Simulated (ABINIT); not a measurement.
# SiO2 (R32): G0W0 with ABINIT, start to end, part 3 of 3

How does a plane-wave GW calculation on SiO2 (R32) run from the first input to the gap?

ABINIT 10.8.3; LDA and many-body steps on it, plane waves. Known limits of the many-body steps: not at the basis limit; coarse k mesh.

So far. Step 4 (Empty states on the mesh, 2×2×2 mesh, 361 bands): On this mesh the gap is 5.604 eV. Step 5 (Screening, 2×2×2 mesh, 329 bands, screening to 130.6 eV): Local fields lower ε∞ by 9 %. On a Γ-centred mesh this coarse the value itself is usually too large, while a short band sum pulls it down.

## Step 6: Self-energy, 2×2×2 mesh, 329 bands, screening to 130.6 eV

The self-energy is evaluated for the states that the input lists, and the levels follow from it, in one-shot runs by the linearised quasiparticle equation.

This step: G0W0 on LDA, plane waves, norm-conserving pseudopotentials.

Contents of run.abi:

```
acell 3*1.0 Angstrom
rprim 
  3.975572096316 2.295297619991 2.616542581400
  -3.975572096316 2.295297619991 2.616542581400
  -0.000000000000 -4.590595239982 2.616542581400
ntypat 2
znucl 14 8
natom 9
typat 1 1 1 2 2 2 2 2 2
xred 
  0.715670920000 0.284329080000 0.500000000000
  0.500000000000 0.715670920000 0.284329080000
  0.284329080000 0.500000000000 0.715670920000
  0.309488230000 0.690511770000 0.500000000000
  0.500000000000 0.309488230000 0.690511770000
  0.690511770000 0.500000000000 0.309488230000
  0.000000000000 0.333518335000 0.666481665000
  0.666481665000 0.000000000000 0.333518335000
  0.333518335000 0.666481665000 0.000000000000
pp_dirpath "pseudos"
pseudos "Si.upf, O.upf"
ecut 36
ngkpt 2 2 2
nshiftk 1
shiftk 0 0 0
kptopt 1
chksymbreak 0
istwfk *1
occopt 1
irdwfk 1
optdriver 4
nband 329
gwcalctyp 0
ecutsigx 36
symsigma 1
nkptgw 4
kptgw 
  0.0000000000 0.0000000000 0.0000000000
  0.5000000000 0.0000000000 0.0000000000
  0.5000000000 0.5000000000 0.0000000000
  0.5000000000 0.5000000000 0.5000000000
bdgw 
  7 31
  7 31
  7 31
  7 31
ecuteps 4.8
irdscr 1
ppmodel 1
indata_prefix "in"
outdata_prefix "out"
tmpdata_prefix "tmp"
```

On the command line:

```
OMP_NUM_THREADS=1 mpirun -n 4 abinit run.abi > log
```

Numbers of over 12 decimals in the logs are rounded to 6 here.

The program printed:

```text
.Version 10.8.3 of ABINIT. v10.8.2 released Aug 2026.

 Symmetries : space group R3 2 (#155); Bravais hR (rhombohedral)
[... echo of the input left out ...]
== DATASET  1 ==================================================================
-   mpi_nproc: 4, omp_nthreads: 1 (-1 if OMP is not activated)

--- !DatasetInfo
iteration_state: {dtset: 1, }
dimensions: {natom: 9, nkpt: 4, mband: 329, nsppol: 1, nspinor: 1, nspden: 1, mpw: 10027, }
cutoff_energies: {ecut:  36.0, pawecutdg:  -1.0, }
electrons: {nelect:   4.80000000E+01, charge:   0.00000000E+00, occopt:   1.00000000E+00, tsmear:   1.00000000E-02, }

 SIGMA: Calculation of the GW corrections

 Based on a program developped by R.W. Godby, V. Olevano, G. Onida, and L. Reining.
 Incorporated in ABINIT by V. Olevano, G.-M. Rignanese, and M. Torrent.
.Using double precision arithmetic ; gwpc =  8

[... cell and pseudopotentials left out ...]
--------------------------------------------------------------------------------

 ==== K-mesh for the wavefunctions ====
 Number of points in the irreducible wedge :     4
[... list of points left out ...]
 Together with  6 symmetry operations and time-reversal symmetry
 yields     8 points in the full Brillouin Zone.

 ==== Q-mesh for screening function ====
 Number of points in the irreducible wedge :     4
[... list of points left out ...]
 Together with  6 symmetry operations and time-reversal symmetry
 yields     8 points in the full Brillouin Zone.

 vcoul_init : cutoff-mode = AUXILIARY_FUNCTION
 q-points for optical limit:   1
     1)      0.000010    0.000020    0.000030
 setmesh: FFT mesh size selected  =    54x   54x   54
          total number of points  =       157464

 Number of electrons calculated from density =   48.0000; Expected =   48.0000
 average of density, n =  0.049651
 r_s =    1.6878
 omega_plasma =   21.4941 [eV]

 === KS Band Gaps ===
  >>>> For spin  1
   Minimum direct gap =   5.6040 [eV], located at k-point      :   0.0000  0.0000  0.0000
   Fundamental gap    =   5.6040 [eV], Top of valence bands at :   0.0000  0.0000  0.0000
                                       Bottom of conduction at :   0.0000  0.0000  0.0000
 SIGMA fundamental parameters:
 PLASMON POLE MODEL  1
 number of plane-waves for SigmaX                10027
 number of plane-waves for SigmaC and W            491
 number of plane-waves for wavefunctions         10027
 number of bands                                   329
 number of independent spin polarizations            1
 number of spinorial components                      1
 number of k-points in IBZ                           4
 number of q-points in IBZ                           4
 number of symmetry operations                       6
 number of k-points in BZ                            8
 number of q-points in BZ                            8
 number of frequencies for dSigma/dE                 9
 frequency step for dSigma/dE [eV]                0.25
 number of omega for Sigma on real axis              0
 max omega for Sigma on real axis  [eV]           0.00
 zcut for avoiding poles [eV]                     0.10

 EPSILON^-1 parameters (SCR file):
 dimension of the eps^-1 matrix on file            491
 dimension of the eps^-1 matrix used               491
 number of plane-waves for wavefunctions         10027
 number of bands                                   329
 number of q-points in IBZ                           4
 number of frequencies                               2
 number of real frequencies                          1
 number of imag frequencies                          1

 matrix elements of self-energy operator (all in [eV])

 Perturbative Calculation

--- !SelfEnergy_ee
iteration_state: {dtset: 1, }
kpoint     : [   0.000,    0.000,    0.000, ]
spin       : 1
KS_gap     :    5.604
QP_gap     :    8.682
Delta_QP_KS:    3.078
data: !SigmaeeData |
     Band     E0 <VxcDFT>   SigX SigC(E0)      Z dSigC/dE  Sig(E)    E-E0       E
        7  -9.949 -16.875 -23.927   4.147   0.801  -0.249 -19.201  -2.326 -12.276
        8  -9.949 -16.875 -23.927   4.147   0.801  -0.249 -19.201  -2.326 -12.276
        9  -7.332 -17.478 -24.021   3.855   0.810  -0.234 -19.656  -2.179  -9.511
       10  -6.629 -18.055 -24.457   3.822   0.813  -0.231 -20.152  -2.097  -8.726
       11  -6.629 -18.055 -24.457   3.822   0.813  -0.231 -20.152  -2.097  -8.726
       12  -6.243 -18.681 -24.892   3.740   0.816  -0.226 -20.696  -2.015  -8.258
       13  -5.323 -16.822 -23.454   4.011   0.805  -0.242 -18.933  -2.111  -7.434
       14  -4.237 -17.194 -23.444   3.791   0.810  -0.235 -19.186  -1.992  -6.229
       15  -4.237 -17.194 -23.444   3.791   0.810  -0.235 -19.186  -1.992  -6.229
       16  -3.486 -18.389 -24.169   3.598   0.817  -0.225 -20.171  -1.782  -5.268
[...]
--- !SelfEnergy_ee
iteration_state: {dtset: 1, }
kpoint     : [   0.500,    0.000,    0.000, ]
spin       : 1
KS_gap     :    7.242
QP_gap     :   10.594
Delta_QP_KS:    3.352
data: !SigmaeeData |
     Band     E0 <VxcDFT>   SigX SigC(E0)      Z dSigC/dE  Sig(E)    E-E0       E
[...]
--- !SelfEnergy_ee
iteration_state: {dtset: 1, }
kpoint     : [   0.500,    0.500,    0.000, ]
spin       : 1
KS_gap     :    8.027
QP_gap     :   11.302
Delta_QP_KS:    3.275
data: !SigmaeeData |
     Band     E0 <VxcDFT>   SigX SigC(E0)      Z dSigC/dE  Sig(E)    E-E0       E
[...]
--- !SelfEnergy_ee
iteration_state: {dtset: 1, }
kpoint     : [   0.500,    0.500,    0.500, ]
spin       : 1
KS_gap     :    9.352
QP_gap     :   12.507
Delta_QP_KS:    3.155
data: !SigmaeeData |
     Band     E0 <VxcDFT>   SigX SigC(E0)      Z dSigC/dE  Sig(E)    E-E0       E
[...]
27   7.695 -12.713  -6.891  -3.395   0.856  -0.169 -10.636   2.077   9.772
       28   7.695 -12.713  -6.891  -3.395   0.856  -0.169 -10.636   2.077   9.772
       29   8.354 -10.589  -5.492  -2.940   0.867  -0.153  -8.718   1.871  10.225
       30   8.354 -10.589  -5.492  -2.940   0.867  -0.153  -8.718   1.871  10.225
       31   9.178 -11.306  -5.884  -3.098   0.860  -0.162  -9.306   1.999  11.178

 New Fermi energy :        3.932863E-02 Ha ,    1.070187E+00 eV

 === QP Band Gaps ===
  >>>> For spin  1
   Minimum direct gap =   8.6824 [eV], located at k-point      :   0.0000  0.0000  0.0000
   Fundamental gap    =   8.6824 [eV], Top of valence bands at :   0.0000  0.0000  0.0000
                                       Bottom of conduction at :   0.0000  0.0000  0.0000

== END DATASET(S) ==============================================================
================================================================================

 -outvars: echo values of variables after computation  --------
           etotal      0.0000000000E+00
            nband         329
             nkpt           4
          spgroup         155
 [... the other variables as echoed above ...]

 Calculation completed.
```

Wall time 8.1 min (4 MPI ranks of Arm Neoverse V1, shared host); peak memory 2 GiB.

This step gave:

```
G0W0 gap on the mesh                         : 8.682 eV
starting gap on the mesh                     : 5.604 eV
k of the valence top                         : 0, 0, 0
k of the conduction bottom                   : 0, 0, 0
Z at the valence top                         : 0.816
Z at the conduction bottom                   : 0.882
least direct G0W0 gap on the computed points : 8.682 eV
```

The gap on the mesh goes from 5.60 eV to 8.68 eV, a correction of +3.08 eV.

Limits: finite bands, cutoff and mesh; coarse k mesh. v1 is the top filled band, c1 the lowest empty one. The levels before and after the correction (eV, zero at the valence-band top of each column):

```csv
,conduction bottom,valence top
Kohn-Sham,5.60,0.00
G0W0,8.68,0.00
```

|  | level | energy (eV) |
| --- | --- | --- |
| Kohn-Sham | Γ v4 | -0.804 |
| Kohn-Sham | Γ v3-v2 | -0.343 |
| Kohn-Sham | Γ v1 | 0.000 |
| Kohn-Sham | Γ c1 | 5.604 |
| Kohn-Sham | Γ c2 | 9.086 |
| Kohn-Sham | Γ c3 | 9.153 |
| Kohn-Sham | Γ c4 | 9.339 |
| G0W0 | Γ v4 | -0.930 |
| G0W0 | Γ v3-v2 | -0.390 |
| G0W0 | Γ v1 | 0.000 |
| G0W0 | Γ c1 | 8.682 |
| G0W0 | Γ c2 | 12.403 |
| G0W0 | Γ c3 | 12.751 |
| G0W0 | Γ c4 | 13.023 |

## Step 7: Where the time went

Times are wall times on 4 MPI ranks of Arm Neoverse V1, shared host, good to a factor of about two.

```
                          step     time  share  memory (GiB)
                  ground state     75 s    8 %          0.43
bands along the symmetry lines     45 s    5 %          0.42
      empty states on the mesh  4.2 min   26 %          0.57
                     screening  2.2 min   13 %           2.0
                   self-energy  8.1 min   49 %           2.0
```

## Step 8: Outcome

- LDA gap: 5.58 eV, indirect (only 23 meV under the direct gap)
- G0W0 gap on the mesh: 8.68 eV
- G0W0 gap over the zone (rigid shift): 8.66 eV
- GW settings: 2×2×2 mesh, 329 bands, screening to 130.6 eV, Godby-Needs plasmon pole
- known limits: not at the basis limit; coarse k mesh

G0W0 moves the gap on the mesh from 5.60 eV to 8.68 eV (+3.08 eV), with Z of 0.82 and 0.88 at the edges. The mesh misses the band edges by 0.02 eV in all; a rigid shift gives 8.66 eV for the zone. Local fields lower the RPA ε∞ on this mesh from 2.29 to 2.10; a Γ-centred mesh this coarse tends to raise both, most where the direct gap is narrow, while a short band sum lowers them. The dearest step here is «self-energy». Bands and cutoff are finite, so the gap is not at the basis limit. The miss can reach some tenths of an eV and take either sign; the mesh is an error of its own. The 2×2×2 mesh is coarse for this cell, which bears on the long-range parts of exchange and screening.

[Paths, hosts, dates, memory and timing lines, banners, echoed tables and standing remarks are left out of the program output.]

[Logs are printed without paths, hosts, clocks, repeated set-up lines and the standing remarks that a program may print on its own settings, such as how far it seeks lower states.]

[Runs of the session that timed out or met a known fault of the program may be left out.]

[Hosts, paths, dates, database ids (printed as entryN), source tags and the programs' standing remarks are cut or masked in the printed files.]

[G0W0 gaps are taken among the corrected bands and points alone; a level outside them can change the order at an edge.]

[Where the unnamed code stands beside ABINIT at settings called matched, ABINIT's density can come from a denser mesh and the files from another edition; pairs whose starting gaps differed by over 0.03 eV were left out, so agreement reads better than it is.]
